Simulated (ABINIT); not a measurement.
# LiBr (Fm-3m): G0W0 in ABINIT against the wavefunction cutoff in GW

Aim: move the wavefunction cutoff in GW of a G0W0 run on LiBr (Fm-3m) over a wide range.

Main program and level: ABINIT 10.8.3; PBE and many-body steps on it, plane waves.

## 1. The starting structure

It takes space group Fm-3m (No. 225, cubic). Conventional cell: a = 5.501 Å, b = 5.501 Å, c = 5.501 Å, α = 90.00°, β = 90.00°, γ = 90.00°. Li has 6 Br at 2.75 Å nearest. Nearest to Br lie 6 Li at 2.75 Å. Farther neighbours and most contacts between anions are not listed.

The cell and positions come from the Crystallography Open Database and are kept as given unless a step says otherwise.

## 2. Screening, 4×4×4 mesh, 36 bands, screening to 130.6 eV

This step: ABINIT 10.8.3; RPA screening on PBE, plane waves, norm-conserving pseudopotentials.

The RPA dielectric matrix is built and inverted for each q.

Contents of run.abi:

```
acell 3*1.0 Angstrom
rprim 
  0.000000000000 2.750650000000 2.750650000000
  2.750650000000 0.000000000000 2.750650000000
  2.750650000000 2.750650000000 0.000000000000
ntypat 2
znucl 3 35
natom 2
typat 1 2
xred 
  0.000000000000 0.000000000000 0.000000000000
  0.500000000000 0.500000000000 0.500000000000
pp_dirpath "pseudos"
pseudos "Li.upf, Br.upf"
ecut 33
ngkpt 4 4 4
nshiftk 1
shiftk 0 0 0
kptopt 1
chksymbreak 0
istwfk *1
occopt 1
irdwfk 1
optdriver 3
nband 36
ecuteps 4.8
inclvkb 2
awtr 1
symchi 1
ecutwfn 9.9
indata_prefix "in"
outdata_prefix "out"
tmpdata_prefix "tmp"
```

Started as:

```sh
$ OMP_NUM_THREADS=1 mpirun -n 4 abinit run.abi > log
```

What it wrote:

```text
.Version 10.8.3 of ABINIT. v10.8.2 released Aug 2026.

 Symmetries : space group Fm -3 m (#225); Bravais cF (face-center cubic)
[... echo of the input left out ...]
== DATASET  1 ==================================================================
-   mpi_nproc: 4, omp_nthreads: 1 (-1 if OMP is not activated)

--- !DatasetInfo
iteration_state: {dtset: 1, }
dimensions: {natom: 2, nkpt: 8, mband: 36, nsppol: 1, nspinor: 1, nspden: 1, mpw: 444, }
cutoff_energies: {ecut:   9.9, pawecutdg:  -1.0, }
electrons: {nelect:   1.00000000E+01, charge:   0.00000000E+00, occopt:   1.00000000E+00, tsmear:   1.00000000E-02, }

 SCREENING: Calculation of the susceptibility and dielectric matrices

 Based on a program developped by R.W. Godby, V. Olevano, G. Onida, and L. Reining.
 Incorporated in ABINIT by V. Olevano, G.-M. Rignanese, and M. Torrent.
.Using double precision arithmetic ; gwpc =  8

[... cell and pseudopotentials left out ...]
--------------------------------------------------------------------------------

 ==== K-mesh for the wavefunctions ====
 Number of points in the irreducible wedge :     8
[... list of points left out ...]
 Together with 48 symmetry operations and time-reversal symmetry
 yields    64 points in the full Brillouin Zone.

 ==== Q-mesh for the screening function ====
 Number of points in the irreducible wedge :     8
[... list of points left out ...]
 Together with 48 symmetry operations and time-reversal symmetry
 yields    64 points in the full Brillouin Zone.

 setmesh: FFT mesh size selected  =    18x   18x   18
          total number of points  =         5832

 vcoul_init : cutoff-mode = AUXILIARY_FUNCTION
 q-points for optical limit:   1
     1)      0.000010    0.000020    0.000030

- screening: taking advantage of time-reversal symmetry
- Maximum band index for partially occupied states nbvw = 5
- Remaining bands to be divided among processors   nbcw = 31
- Number of bands treated by each node ~7

 Number of electrons calculated from density =    9.9477; Expected =   10.0000
 average of density, n =  0.035415
 r_s =    1.8890
 omega_plasma =   18.1531 [eV]

 calculating chi0 at frequencies [eV] :
  1    0.000000E+00    0.000000E+00
  2    0.000000E+00    1.815313E+01

--------------------------------------------------------------------------------
  q-point number  1        q = ( 0.000000, 0.000000, 0.000000) [r.l.u.]
--------------------------------------------------------------------------------
[... chi0 elements left out ...]
 For q-point:  0.000010 0.000020 0.000030
  dielectric constant =   3.3350
  dielectric constant without local fields =   3.9493

  Average fulfillment of the sum rule on Im[epsilon] for q-point    1 :     62.81  [%]
[... wings left out ...]
  q-point number  2        q = ( 0.250000, 0.000000, 0.000000) [r.l.u.]
--------------------------------------------------------------------------------
[... chi0 elements left out ...]
  Average fulfillment of the sum rule on Im[epsilon] for q-point    2 :     81.93  [%]

 [... 6 further q-points ...]
```

Wall time 2.9 s (4 MPI ranks of Arm Neoverse V1, shared host); peak memory 0.07 GiB.

This step gave:

```
ε∞ with local fields, on this mesh, along the program's q direction : 3.335
the same without local fields                                       : 3.949
plasma frequency                                                    : 18.15 eV
plane waves in the screening matrix                                 : 137
```

Local fields lower ε∞ by 16 %. On a Γ-centred mesh this coarse the value itself is usually too large, while a short band sum pulls it down.

## 3. 9.9 Ha

This step: G0W0 on PBE, plane waves, norm-conserving pseudopotentials.

Changes to run.abi since step 2:

```diff
@@ -23,8 +23,15 @@
 irdwfk 1
-optdriver 3
+optdriver 4
 nband 36
+gwcalctyp 0
+ecutsigx 9.9
+symsigma 1
+nkptgw 1
+kptgw 
+  0.0000000000 0.0000000000 0.0000000000
+bdgw 
+  3 9
 ecuteps 4.8
-inclvkb 2
-awtr 1
-symchi 1
+irdscr 1
+ppmodel 1
 ecutwfn 9.9
```

What it wrote:

```text
.Version 10.8.3 of ABINIT. v10.8.2 released Aug 2026.

 Symmetries : space group Fm -3 m (#225); Bravais cF (face-center cubic)
[... echo of the input left out ...]
== DATASET  1 ==================================================================
-   mpi_nproc: 4, omp_nthreads: 1 (-1 if OMP is not activated)

--- !DatasetInfo
iteration_state: {dtset: 1, }
dimensions: {natom: 2, nkpt: 8, mband: 36, nsppol: 1, nspinor: 1, nspden: 1, mpw: 444, }
cutoff_energies: {ecut:   9.9, pawecutdg:  -1.0, }
electrons: {nelect:   1.00000000E+01, charge:   0.00000000E+00, occopt:   1.00000000E+00, tsmear:   1.00000000E-02, }

 SIGMA: Calculation of the GW corrections

 Based on a program developped by R.W. Godby, V. Olevano, G. Onida, and L. Reining.
 Incorporated in ABINIT by V. Olevano, G.-M. Rignanese, and M. Torrent.
.Using double precision arithmetic ; gwpc =  8

[... cell and pseudopotentials left out ...]
--------------------------------------------------------------------------------

 ==== K-mesh for the wavefunctions ====
 Number of points in the irreducible wedge :     8
[... list of points left out ...]
 Together with 48 symmetry operations and time-reversal symmetry
 yields    64 points in the full Brillouin Zone.

 ==== Q-mesh for screening function ====
 Number of points in the irreducible wedge :     8
[... list of points left out ...]
 Together with 48 symmetry operations and time-reversal symmetry
 yields    64 points in the full Brillouin Zone.

 vcoul_init : cutoff-mode = AUXILIARY_FUNCTION
 q-points for optical limit:   1
     1)      0.000010    0.000020    0.000030
 setmesh: FFT mesh size selected  =    24x   24x   24
          total number of points  =        13824

 Number of electrons calculated from density =    9.9477; Expected =   10.0000
 average of density, n =  0.035415
 r_s =    1.8890
 omega_plasma =   18.1531 [eV]

 === KS Band Gaps ===
  >>>> For spin  1
   Minimum direct gap =   4.9381 [eV], located at k-point      :   0.0000  0.0000  0.0000
   Fundamental gap    =   4.9381 [eV], Top of valence bands at :   0.0000  0.0000  0.0000
                                       Bottom of conduction at :   0.0000  0.0000  0.0000
 SIGMA fundamental parameters:
 PLASMON POLE MODEL  1
 number of plane-waves for SigmaX                  411
 number of plane-waves for SigmaC and W            137
 number of plane-waves for wavefunctions           411
 number of bands                                    36
 number of independent spin polarizations            1
 number of spinorial components                      1
 number of k-points in IBZ                           8
 number of q-points in IBZ                           8
 number of symmetry operations                      48
 number of k-points in BZ                           64
 number of q-points in BZ                           64
 number of frequencies for dSigma/dE                 9
 frequency step for dSigma/dE [eV]                0.25
 number of omega for Sigma on real axis              0
 max omega for Sigma on real axis  [eV]           0.00
 zcut for avoiding poles [eV]                     0.10

 EPSILON^-1 parameters (SCR file):
 dimension of the eps^-1 matrix on file            137
 dimension of the eps^-1 matrix used               137
 number of plane-waves for wavefunctions           411
 number of bands                                    36
 number of q-points in IBZ                           8
 number of frequencies                               2
 number of real frequencies                          1
 number of imag frequencies                          1

 matrix elements of self-energy operator (all in [eV])

 Perturbative Calculation

--- !SelfEnergy_ee
iteration_state: {dtset: 1, }
kpoint     : [   0.000,    0.000,    0.000, ]
spin       : 1
KS_gap     :    4.938
QP_gap     :    6.930
Delta_QP_KS:    1.992
data: !SigmaeeData |
     Band     E0 <VxcDFT>   SigX SigC(E0)      Z dSigC/dE  Sig(E)    E-E0       E
        3   0.621 -13.171 -16.715   2.263   0.811  -0.234 -14.209  -1.039  -0.417
        4   0.621 -13.171 -16.715   2.263   0.811  -0.234 -14.209  -1.039  -0.417
        5   0.621 -13.171 -16.715   2.263   0.811  -0.234 -14.209  -1.039  -0.417
        6   5.559  -8.305  -4.024  -3.149   0.843  -0.187  -7.351   0.953   6.513
        7  11.140  -8.432  -3.723  -3.343   0.837  -0.195  -7.289   1.144  12.284
        8  11.140  -8.432  -3.723  -3.343   0.837  -0.195  -7.289   1.144  12.284
        9  11.140  -8.432  -3.723  -3.343   0.837  -0.195  -7.289   1.144  12.284

== END DATASET(S) ==============================================================
================================================================================

 -outvars: echo values of variables after computation  --------
           etotal      0.0000000000E+00
            nband          36
             nkpt           8
          spgroup         225
 [... the other variables as echoed above ...]

 Calculation completed.
```

The job ended after 2.3 s (4 MPI ranks; peak memory 0.08 GiB; 8.7 s of CPU time).

Numbers from this step:

```yaml
g0w0_gap_on_the_points_computed: 6.93 eV
starting_gap_on_the_mesh: 4.938 eV
k_of_the_valence_top: 0, 0, 0
k_of_the_conduction_bottom: 0, 0, 0
z_at_the_valence_top: 0.811
z_at_the_conduction_bottom: 0.843
least_direct_g0w0_gap_on_the_computed_points: 6.93 eV
```

## 4. Screening, 4×4×4 mesh, 36 bands, screening to 130.6 eV

This step: RPA screening on PBE, plane waves, norm-conserving pseudopotentials.

Changes to run.abi since step 3:

```diff
@@ -23,16 +23,9 @@
 irdwfk 1
-optdriver 4
+optdriver 3
 nband 36
-gwcalctyp 0
-ecutsigx 9.9
-symsigma 1
-nkptgw 1
-kptgw 
-  0.0000000000 0.0000000000 0.0000000000
-bdgw 
-  3 9
 ecuteps 4.8
-irdscr 1
-ppmodel 1
-ecutwfn 9.9
+inclvkb 2
+awtr 1
+symchi 1
+ecutwfn 16.5
 indata_prefix "in"
```

What it wrote:

```text
.Version 10.8.3 of ABINIT. v10.8.2 released Aug 2026.

 Symmetries : space group Fm -3 m (#225); Bravais cF (face-center cubic)
[... echo of the input left out ...]
== DATASET  1 ==================================================================
-   mpi_nproc: 4, omp_nthreads: 1 (-1 if OMP is not activated)

--- !DatasetInfo
iteration_state: {dtset: 1, }
dimensions: {natom: 2, nkpt: 8, mband: 36, nsppol: 1, nspinor: 1, nspden: 1, mpw: 934, }
cutoff_energies: {ecut:  16.5, pawecutdg:  -1.0, }
electrons: {nelect:   1.00000000E+01, charge:   0.00000000E+00, occopt:   1.00000000E+00, tsmear:   1.00000000E-02, }

 SCREENING: Calculation of the susceptibility and dielectric matrices

 Based on a program developped by R.W. Godby, V. Olevano, G. Onida, and L. Reining.
 Incorporated in ABINIT by V. Olevano, G.-M. Rignanese, and M. Torrent.
.Using double precision arithmetic ; gwpc =  8

[... cell and pseudopotentials left out ...]
--------------------------------------------------------------------------------

 ==== K-mesh for the wavefunctions ====
 Number of points in the irreducible wedge :     8
[... list of points left out ...]
 Together with 48 symmetry operations and time-reversal symmetry
 yields    64 points in the full Brillouin Zone.

 ==== Q-mesh for the screening function ====
 Number of points in the irreducible wedge :     8
[... list of points left out ...]
 Together with 48 symmetry operations and time-reversal symmetry
 yields    64 points in the full Brillouin Zone.

 setmesh: FFT mesh size selected  =    24x   24x   24
          total number of points  =        13824

 vcoul_init : cutoff-mode = AUXILIARY_FUNCTION
 q-points for optical limit:   1
     1)      0.000010    0.000020    0.000030

- screening: taking advantage of time-reversal symmetry
- Maximum band index for partially occupied states nbvw = 5
- Remaining bands to be divided among processors   nbcw = 31
- Number of bands treated by each node ~7

 Number of electrons calculated from density =    9.9947; Expected =   10.0000
 average of density, n =  0.035582
 r_s =    1.8861
 omega_plasma =   18.1959 [eV]

 calculating chi0 at frequencies [eV] :
  1    0.000000E+00    0.000000E+00
  2    0.000000E+00    1.819589E+01

--------------------------------------------------------------------------------
  q-point number  1        q = ( 0.000000, 0.000000, 0.000000) [r.l.u.]
--------------------------------------------------------------------------------
[... chi0 elements left out ...]
 For q-point:  0.000010 0.000020 0.000030
  dielectric constant =   3.3381
  dielectric constant without local fields =   3.9497

  Average fulfillment of the sum rule on Im[epsilon] for q-point    1 :     62.80  [%]
[... wings left out ...]
  q-point number  2        q = ( 0.250000, 0.000000, 0.000000) [r.l.u.]
--------------------------------------------------------------------------------
[... chi0 elements left out ...]
  Average fulfillment of the sum rule on Im[epsilon] for q-point    2 :     81.46  [%]

 [... 6 further q-points ...]
```

Wall time 4 s (4 MPI ranks); peak memory 0.4 GiB.

Numbers from this step:

```yaml
eps_infinity_with_local_fields_on_this_mesh_along_the_program_s_q_direction: 3.338
the_same_without_local_fields: 3.950
plasma_frequency: 18.20 eV
plane_waves_in_the_screening_matrix: 137
```

## 5. 16.5 Ha

The self-energy is evaluated for the states that the input lists, and the levels follow from it, in one-shot runs by the linearised quasiparticle equation.

This step: G0W0 on PBE, plane waves, norm-conserving pseudopotentials.

Changes to run.abi since step 4:

```diff
@@ -23,8 +23,15 @@
 irdwfk 1
-optdriver 3
+optdriver 4
 nband 36
+gwcalctyp 0
+ecutsigx 16.5
+symsigma 1
+nkptgw 1
+kptgw 
+  0.0000000000 0.0000000000 0.0000000000
+bdgw 
+  3 9
 ecuteps 4.8
-inclvkb 2
-awtr 1
-symchi 1
+irdscr 1
+ppmodel 1
 ecutwfn 16.5
```

What it wrote:

```text
.Version 10.8.3 of ABINIT. v10.8.2 released Aug 2026.

 Symmetries : space group Fm -3 m (#225); Bravais cF (face-center cubic)
[... echo of the input left out ...]
== DATASET  1 ==================================================================
-   mpi_nproc: 4, omp_nthreads: 1 (-1 if OMP is not activated)

--- !DatasetInfo
iteration_state: {dtset: 1, }
dimensions: {natom: 2, nkpt: 8, mband: 36, nsppol: 1, nspinor: 1, nspden: 1, mpw: 934, }
cutoff_energies: {ecut:  16.5, pawecutdg:  -1.0, }
electrons: {nelect:   1.00000000E+01, charge:   0.00000000E+00, occopt:   1.00000000E+00, tsmear:   1.00000000E-02, }

 SIGMA: Calculation of the GW corrections

 Based on a program developped by R.W. Godby, V. Olevano, G. Onida, and L. Reining.
 Incorporated in ABINIT by V. Olevano, G.-M. Rignanese, and M. Torrent.
.Using double precision arithmetic ; gwpc =  8

[... cell and pseudopotentials left out ...]
--------------------------------------------------------------------------------

 ==== K-mesh for the wavefunctions ====
 Number of points in the irreducible wedge :     8
[... list of points left out ...]
 Together with 48 symmetry operations and time-reversal symmetry
 yields    64 points in the full Brillouin Zone.

 ==== Q-mesh for screening function ====
 Number of points in the irreducible wedge :     8
[... list of points left out ...]
 Together with 48 symmetry operations and time-reversal symmetry
 yields    64 points in the full Brillouin Zone.

 vcoul_init : cutoff-mode = AUXILIARY_FUNCTION
 q-points for optical limit:   1
     1)      0.000010    0.000020    0.000030
 setmesh: FFT mesh size selected  =    27x   27x   27
          total number of points  =        19683

 Number of electrons calculated from density =    9.9947; Expected =   10.0000
[...]
number of q-points in BZ                           64
 number of frequencies for dSigma/dE                 9
 frequency step for dSigma/dE [eV]                0.25
 number of omega for Sigma on real axis              0
 max omega for Sigma on real axis  [eV]           0.00
 zcut for avoiding poles [eV]                     0.10

 EPSILON^-1 parameters (SCR file):
 dimension of the eps^-1 matrix on file            137
 dimension of the eps^-1 matrix used               137
 number of plane-waves for wavefunctions           893
 number of bands                                    36
 number of q-points in IBZ                           8
 number of frequencies                               2
 number of real frequencies                          1
 number of imag frequencies                          1

 matrix elements of self-energy operator (all in [eV])

 Perturbative Calculation

--- !SelfEnergy_ee
iteration_state: {dtset: 1, }
kpoint     : [   0.000,    0.000,    0.000, ]
spin       : 1
KS_gap     :    4.938
QP_gap     :    6.891
Delta_QP_KS:    1.953
data: !SigmaeeData |
     Band     E0 <VxcDFT>   SigX SigC(E0)      Z dSigC/dE  Sig(E)    E-E0       E
        3   0.621 -13.199 -16.748   2.268   0.810  -0.234 -14.237  -1.038  -0.417
        4   0.621 -13.199 -16.748   2.268   0.810  -0.234 -14.237  -1.038  -0.417
        5   0.621 -13.199 -16.748   2.268   0.810  -0.234 -14.237  -1.038  -0.417
        6   5.559  -8.466  -4.222  -3.158   0.842  -0.187  -7.551   0.915   6.474
        7  11.140  -8.412  -3.721  -3.347   0.833  -0.201  -7.293   1.120  12.260
        8  11.140  -8.412  -3.721  -3.347   0.833  -0.201  -7.293   1.120  12.260
        9  11.140  -8.412  -3.721  -3.347   0.833  -0.201  -7.293   1.120  12.260

== END DATASET(S) ==============================================================
================================================================================

 -outvars: echo values of variables after computation  --------
           etotal      0.0000000000E+00
            nband          36
             nkpt           8
          spgroup         225
 [... the other variables as echoed above ...]

 Calculation completed.
```

Wall time 2.4 s (4 MPI ranks); peak memory 0.09 GiB; 9.4 s of CPU time.

This step gave:

| Property | Result |
| --- | --- |
| G0W0 gap on the points computed | 6.891 eV |
| starting gap on the mesh | 4.938 eV |
| k of the valence top | 0, 0, 0 |
| k of the conduction bottom | 0, 0, 0 |
| Z at the valence top | 0.81 |
| Z at the conduction bottom | 0.842 |
| least direct G0W0 gap on the computed points | 6.891 eV |

The gap on the mesh goes from 4.94 eV to 6.89 eV, a correction of +1.95 eV.

## 6. Screening, 4×4×4 mesh, 36 bands, screening to 130.6 eV

This step: RPA screening on PBE, plane waves, norm-conserving pseudopotentials.

Changes to run.abi since step 5:

```diff
@@ -23,16 +23,9 @@
 irdwfk 1
-optdriver 4
+optdriver 3
 nband 36
-gwcalctyp 0
-ecutsigx 16.5
-symsigma 1
-nkptgw 1
-kptgw 
-  0.0000000000 0.0000000000 0.0000000000
-bdgw 
-  3 9
 ecuteps 4.8
-irdscr 1
-ppmodel 1
-ecutwfn 16.5
+inclvkb 2
+awtr 1
+symchi 1
+ecutwfn 24.8
 indata_prefix "in"
```

What it wrote:

```text
.Version 10.8.3 of ABINIT. v10.8.2 released Aug 2026.

 Symmetries : space group Fm -3 m (#225); Bravais cF (face-center cubic)
[... echo of the input left out ...]
== DATASET  1 ==================================================================
-   mpi_nproc: 4, omp_nthreads: 1 (-1 if OMP is not activated)

--- !DatasetInfo
iteration_state: {dtset: 1, }
dimensions: {natom: 2, nkpt: 8, mband: 36, nsppol: 1, nspinor: 1, nspden: 1, mpw: 1676, }
cutoff_energies: {ecut:  24.8, pawecutdg:  -1.0, }
[...]
--------------------------------------------------------------------------------
[... chi0 elements left out ...]
 For q-point:  0.000010 0.000020 0.000030
  dielectric constant =   3.3371
  dielectric constant without local fields =   3.9480

  Average fulfillment of the sum rule on Im[epsilon] for q-point    1 :     62.81  [%]
[... wings left out ...]
  q-point number  2        q = ( 0.250000, 0.000000, 0.000000) [r.l.u.]
--------------------------------------------------------------------------------
[... chi0 elements left out ...]
  Average fulfillment of the sum rule on Im[epsilon] for q-point    2 :     81.45  [%]

 [... 6 further q-points ...]
```

The job ended after 4 s (4 MPI ranks; peak memory 0.42 GiB).

Numbers from this step:

* ε∞ with local fields, on this mesh, along the program's q direction: 3.337
* the same without local fields: 3.948
* plasma frequency: 18.20 eV
* plane waves in the screening matrix: 137

(Continued in part 2 of 2.)

[Paths, hosts, dates, memory and timing lines, banners, echoed tables and standing remarks are left out of the program output.]

[Logs are printed without paths, hosts, clocks, repeated set-up lines and the standing remarks that a program may print on its own settings, such as how far it seeks lower states.]

[Runs of the session that timed out or met a known fault of the program may be left out.]

[Hosts, paths, dates, database ids (printed as entryN), source tags and the programs' standing remarks are cut or masked in the printed files.]

[G0W0 gaps are taken among the corrected bands and points alone; a level outside them can change the order at an edge.]

[Where the unnamed code stands beside ABINIT at settings called matched, ABINIT's density can come from a denser mesh and the files from another edition; pairs whose starting gaps differed by over 0.03 eV were left out, so agreement reads better than it is.]
